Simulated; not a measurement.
**V_F in CaF2 (Fm-3m), charge 0**

Aim: the structure, spin and electronic states of V_F in CaF2 (Fm-3m) with charge 0. The model is a cell of 192 host atoms with 1 F taken out.

Program: an electronic-structure code. Level of theory: plane-wave PAW DFT, PBEsol; relaxation and single points of a defect supercell. Results are calculated unless marked as measured.

Most raw output is cut from this account.

### 1. Starting point

The cell holds 191 atoms: 64 Ca and 127 F. Cell: a = 15.331 Å, b = 15.331 Å, c = 15.331 Å, α = 60.0°, β = 60.0°, γ = 60.0°. It derives from CaF2 (space group Fm-3m). Nearest the centre at fractional (0.312, 0.562, 0.562): Ca126 at 2.35 Å, Ca90 at 2.35 Å, Ca81 at 2.35 Å, Ca79 at 2.35 Å, F32 at 2.71 Å, F29 at 2.71 Å, F20 at 2.71 Å, F77 at 2.71 Å.

Known beforehand: the electronic dielectric constant, 2.32, and the static one, 8.08, computed on the host (DFPT, PBEsol).

The cell's shortest repeat is 15.3 Å.

The total moment is held at 1 μB.

### 2. Relaxing the atoms, PBEsol

Random displacements of about 0.04 Å break the site symmetry at the start, so that the relaxation can reach a distorted minimum if there is one. Forces are taken at the zone centre alone. The electron count is odd, so at least one spin is unpaired; this run locks the moment at 1 μB.

q0_M1.relax/input.yaml

```yaml
crystal:
  lattice:
    - [0.0, 2.71015139, 2.71015139]
    - [2.71015139, 0.0, 2.71015139]
    - [2.71015139, 2.71015139, 0.0]
  atoms:
    - { symbol: Ca, position: [0.0, 0.0, 0.0] }
    - { symbol: F, position: [0.75, 0.75, 0.75] }
    - { symbol: F, position: [0.25, 0.25, 0.25] }
  supercell: [4, 4, 4]
  defects: [{ vacancy: 80 }]
basis:
  ecutwfc: 420
  xc_grid: 2
hamiltonian:
  xc: pbesol
  pseudopotentials: { kind: paw, paw: { folder: soft_1 }, xc_functional: pbe }
kpoints:
  mp_grid: { grid: [1, 1, 1] }
magnetization:
  spin_polarized: true
  initial_magnetization: 1
  spin_locking: { lock_magnetization: hard }
scf:
  occupations: { method: fixed }
  max_iter: 80
output:
  forces: true
  charged_corrections:
    epsilon: 2.32
    static_epsilon: 8.08
    defect_position: [0.3125, 0.5625, 0.5625]
relax:
  f_tol: 0.02
  max_steps: 60
  random_displacement: { amplitude: 0.04, seed: 8646 }
checkpoint:
  write: "../q0_M1.relax.run"
  compress: false
  write_wavefunctions: true
  write_every: 100000
```

On the command line:

```console
dft run input.yaml --threads 32 --pin off --max-ram 84787MiB --backend cuda --events-out ev --progress --plain --runs-dir out --max-vram 78GiB
```

Elapsed: 8.6 s, on 1 × NVIDIA GB200 with 32 threads of Arm Neoverse V2, shared host; peak memory 3.7 GiB; 33 s of CPU time.

Relaxation path:

```csv
step,energy less that of the first step (eV),largest force component (eV/Å)
1,0.0000,0.5116
2,-0.7542,0.2063
3,-0.9949,0.0200
4,-0.9957,0.0038
```

The atoms that moved most (Å, from the sites as typed, ahead of the random displacement, the mean shift of all atoms taken out):

| atom | dx | dy | dz | length |
| --- | --- | --- | --- | --- |
| Ca90 | 0.018 | -0.018 | 0.018 | 0.032 |
| Ca126 | -0.018 | 0.018 | 0.018 | 0.032 |
| Ca79 | -0.018 | -0.018 | -0.018 | 0.031 |
| Ca81 | 0.018 | 0.018 | -0.018 | 0.031 |
| F77 | 0.000 | 0.000 | -0.026 | 0.026 |
| F32 | -0.026 | 0.000 | 0.000 | 0.026 |
| F68 | 0.000 | -0.025 | 0.000 | 0.025 |
| F29 | 0.000 | 0.025 | 0.000 | 0.025 |

The largest force component ends at 0.0038 eV/Å, within the tolerance of 0.02 eV/Å. The energy fell by 1.00 eV, counted from the randomly displaced start.

The atoms nearest to the centre after the run:

| atom | distance (Å) |
| --- | --- |
| Ca126 | 2.376 |
| Ca90 | 2.378 |
| Ca79 | 2.380 |
| Ca81 | 2.380 |
| F77 | 2.682 |
| F65 | 2.684 |
| F68 | 2.685 |
| F29 | 2.685 |
| F32 | 2.685 |
| F20 | 2.688 |

### 3. Single point on the relaxed structure

q0_M1.gamma/input.yaml

```yaml
crystal:
  checkpoint: "../q0_M1.relax.run"
  host: checkpoint
basis:
  ecutwfc: 420
  xc_grid: 2
hamiltonian:
  xc: pbesol
  pseudopotentials: { kind: paw, paw: { folder: soft_1 }, xc_functional: pbe }
kpoints:
  mp_grid: { grid: [1, 1, 1] }
magnetization:
  spin_polarized: true
  initial_magnetization: 1
  spin_locking: { lock_magnetization: hard }
scf:
  occupations: { method: fixed }
  max_iter: 80
output:
  forces: true
  charged_corrections:
    epsilon: 2.32
    static_epsilon: 8.08
    defect_position: [0.3125, 0.5625, 0.5625]
  eigenvalues: true
checkpoint:
  read: "../q0_M1.relax.run"
  write: "../q0_M1.gamma.run"
  compress: false
  write_wavefunctions: false
  write_every: 100000
```

Run time: 3 s. Hardware: 1 × NVIDIA GB200 with 32 threads; peak memory 2.5 GiB.

The largest moments in the atoms' spheres: Ca79 0.03, Ca81 0.03, Ca126 0.03, Ca90 0.03, F65 0.01, F20 0.01 μB.

### 4. Single point on the relaxed structure

The energy is taken again at one point at (¼, ¼, ¼), on the same structure. This run also reports how far each state near the gap is spread, and the spin density at the nuclei.

The sampling is now one point at (¼, ¼, ¼).

q0_M1.quarter/input.yaml, as its differences from q0_M1.gamma/input.yaml of step 3:

```diff
@@ -10,3 +10,3 @@
 kpoints:
-  mp_grid: { grid: [1, 1, 1] }
+  mp_grid: { grid: [1, 1, 1], shift: [0.25, 0.25, 0.25] }
 magnetization:
@@ -25,5 +25,7 @@
   eigenvalues: true
+  eigenstates: { localisation: true }
+  efg: {}
 checkpoint:
   read: "../q0_M1.relax.run"
-  write: "../q0_M1.gamma.run"
+  write: "../q0_M1.quarter.run"
   compress: false
```

It took 12 s on 1 × NVIDIA GB200 with 32 threads; peak memory 3.2 GiB; 3.1 min of CPU time.

Under PBEsol at one point at (¼, ¼, ¼) the largest force component on this structure is 0.01 eV/Å.

States next to the filling edge at the first k-point, on the run's own zero (eigenstates.tsv). The participation number counts the atoms that a state is spread over, of 191; bands count from 0.

```csv
spin,band,energy (eV),occupation,participation,largest share on,share
down,758,3.289,1.00,99.8,F137,0.01
down,759,3.289,1.00,101.7,F42,0.02
down,760,3.289,1.00,101.0,F24,0.01
down,761,3.370,1.00,126.5,F145,0.01
down,762,3.370,1.00,126.7,F94,0.01
down,763,3.370,1.00,126.7,F139,0.01
down,764,10.338,0.00,18.8,Ca81,0.10
down,765,10.939,0.00,112.3,Ca79,0.03
down,766,11.508,0.00,135.7,Ca81,0.02
down,767,11.516,0.00,124.6,Ca79,0.03
down,768,11.516,0.00,124.7,Ca79,0.03
up,759,3.289,1.00,101.7,F42,0.02
up,760,3.289,1.00,100.8,F24,0.01
up,761,3.370,1.00,126.0,F145,0.01
up,762,3.370,1.00,126.3,F94,0.01
up,763,3.370,1.00,126.2,F139,0.01
up,764,9.116,1.00,10.1,Ca79,0.14
up,765,10.833,0.00,179.3,Ca79,0.01
up,766,11.399,0.00,34.5,Ca81,0.08
up,767,11.411,0.00,28.7,Ca79,0.10
up,768,11.412,0.00,28.8,Ca79,0.10
up,769,11.525,0.00,181.9,F142,0.01
```

Under PBEsol at one point at (¼, ¼, ¼), the highest filled state is spin up, spread over 10 of 191 atoms, and the lowest empty one, 1.22 eV above it, is spin down, spread over 19 of 191 atoms.

The largest moments in the atoms' spheres: Ca79 0.03, Ca81 0.03, Ca126 0.03, Ca90 0.03, F68 0.01, F65 0.01 μB.

Contact couplings A = (2/3) μ0 ge μB gN μN ρs / (2S h), for each element's most abundant magnetic isotope:

```
 atom  isotope  distance from the centre (Å)  contact spin density (e/Å³)  A (MHz)
  F65      19F                          2.68                        0.302    188.6
  F20      19F                          2.69                        0.302    188.6
  F68      19F                          2.68                        0.302    188.5
  F77      19F                          2.68                        0.302    188.5
  F29      19F                          2.69                        0.302    188.5
  F32      19F                          2.69                        0.302    188.4
 Ca81     43Ca                          2.38                         1.01    -45.0
Ca126     43Ca                          2.38                         1.01    -45.0
 Ca79     43Ca                          2.38                         1.01    -44.9
 Ca90     43Ca                          2.38                         1.01    -44.9
```

### 5. Single point

Defect states can disperse in a cell of this size, so the energy is taken again at a 2×2×2 shifted mesh, on the relaxed structure.

The sampling is now a 2×2×2 shifted mesh.

q0_M1.mesh/input.yaml, as its differences from q0_M1.quarter/input.yaml of step 4:

```diff
@@ -10,3 +10,3 @@
 kpoints:
-  mp_grid: { grid: [1, 1, 1], shift: [0.25, 0.25, 0.25] }
+  mp_grid: { grid: [2, 2, 2], shift: [0.5, 0.5, 0.5] }
 magnetization:
@@ -25,7 +25,5 @@
   eigenvalues: true
-  eigenstates: { localisation: true }
-  efg: {}
 checkpoint:
   read: "../q0_M1.relax.run"
-  write: "../q0_M1.quarter.run"
+  write: "../q0_M1.mesh.run"
   compress: false
```

The job ended after 13 s (1 × NVIDIA GB200 with 32 threads; peak memory 3 GiB; 63 s of CPU time).

Under PBEsol at a 2×2×2 shifted mesh the largest force component on this structure is 0.01 eV/Å. Filled and empty levels lie 1.22 eV apart.

The largest moments in the atoms' spheres: Ca79 0.03, Ca81 0.03, Ca126 0.03, Ca90 0.03, F65 0.01, F20 0.01 μB.

### 6. What came out

- charge: 0
- total moment: 1.00 μB, locked in the input
- energy gained in the first finished relaxation of this state as set up: 1.00 eV, from the randomly displaced start
- largest displacement from the ideal sites: 0.03 Å
- atoms nearest to the centre: Ca 2.38, Ca 2.38, Ca 2.38, Ca 2.38, F 2.68, F 2.68, F 2.68, F 2.69, F 2.69, F 2.69 Å
- largest moment in an atom's sphere: 0.03 μB on Ca79, 2.4 Å from the centre; 3 others come within a tenth of that
- highest filled state at the first k-point: spin up, spread over 10 of 191 atoms
- lowest empty state at the first k-point: 1.22 eV above it, spin down, spread over 19 of 191 atoms
- largest moment in an atom's sphere: 0.03 μB on Ca79, 2.4 Å from the centre; 3 others come within a tenth of that
- largest contact hyperfine coupling: 189 MHz (19F, F65)
- largest moment in an atom's sphere: 0.03 μB on Ca79, 2.4 Å from the centre; 3 others come within a tenth of that

What this shows: At charge 0 the cell relaxes by 1.00 eV from its start (a figure that depends in part on that start) in its first finished relaxation; after the last one (PBEsol) atoms stand up to 0.03 Å from the ideal sites; at the first k-point the highest filled state is spread over 10 of 191 atoms and the lowest empty one lies 1.22 eV above it. place-levels (PBEsol) holds charge 0 at 1 μB, and puts (+1/0) at 6.03 eV above the valence top, with a gap of 7.25 eV. The energy fell by 0.996 eV from the randomly displaced start; against the sites as typed, Ca90 ends farthest off, by 0.03 Å, once the mean shift is taken out. What this leaves open: PBEsol makes the gap too small and tends to spread out bound carriers.

[Logs are printed without paths, hosts, clocks, repeated set-up lines and the standing remarks that a program may print on its own settings, such as how far it seeks lower states.]

[Hosts, paths, dates, database ids (printed as entryN), source tags and the programs' standing remarks are cut or masked in the printed files.]

[A defect's name tells the site on which it was built; relaxed atoms can leave that site.]

[For some hosts the program warned that the k-mesh of the response run may be too coarse for force constants and the static dielectric constant; such warnings are not shown here.]
